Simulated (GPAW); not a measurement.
**Dielectric function and optical constants of AlN**

It takes space group P6_3mc (No. 186, hexagonal). Conventional cell: a = 3.113 Å, b = 3.113 Å, c = 4.981 Å, α = 90.00°, β = 90.00°, γ = 120.00°. Nearest to Al lie 4 N at 1.89 Å. Nearest to N lie 4 Al at 1.89 Å. Farther neighbours and most contacts between anions are not listed.

- method: DFT, LDA, plane-wave PAW (GPAW data sets), scalar-relativistic, RPA, optical limit (and 2 further levels or steps)
- program: GPAW 26.7.0
- settings of one run: response mesh 12×12×6, line width 0.15 eV, local field cutoff 80 eV, cutoff 500 eV, RPA kernel
- cost: 3 runs, 1.9 min in all on 1 thread of Arm Neoverse V1, shared host (the runs of this entry)
- notes: The database entry behind the starting cell differs from later determinations by our own check (inner coordinate u about 0.002 short). Excitons and phonon-assisted transitions are missing; LDA gaps are as a rule too small, which pulls the onset down and ε∞ up. Distinct maxima of Im ε, read by a parabola through the highest points, lie at 7.82 eV (8.4), 8.48 eV (7.0), 10.72 eV (4.6) and 12.39 eV (4.6) for E ∥ x.
- electronic dielectric constant ε∞, mean over x, y and z (by symmetry where fewer were run) (RPA): 4.37
- main peak of Im epsilon, first axis: 7.82 eV

At this level (LDA, RPA) AlN has a mean ε∞ = 4.37 and n = 2.08 at 1550 nm (E ∥ x), and Im ε peaks at 7.8 eV (E ∥ x). On the mesh the gap is 4.18 eV and the least direct gap 4.18 eV.

[Hosts, paths, dates, database ids (printed as entryN), source tags and the programs' standing remarks are cut or masked in the printed files.]
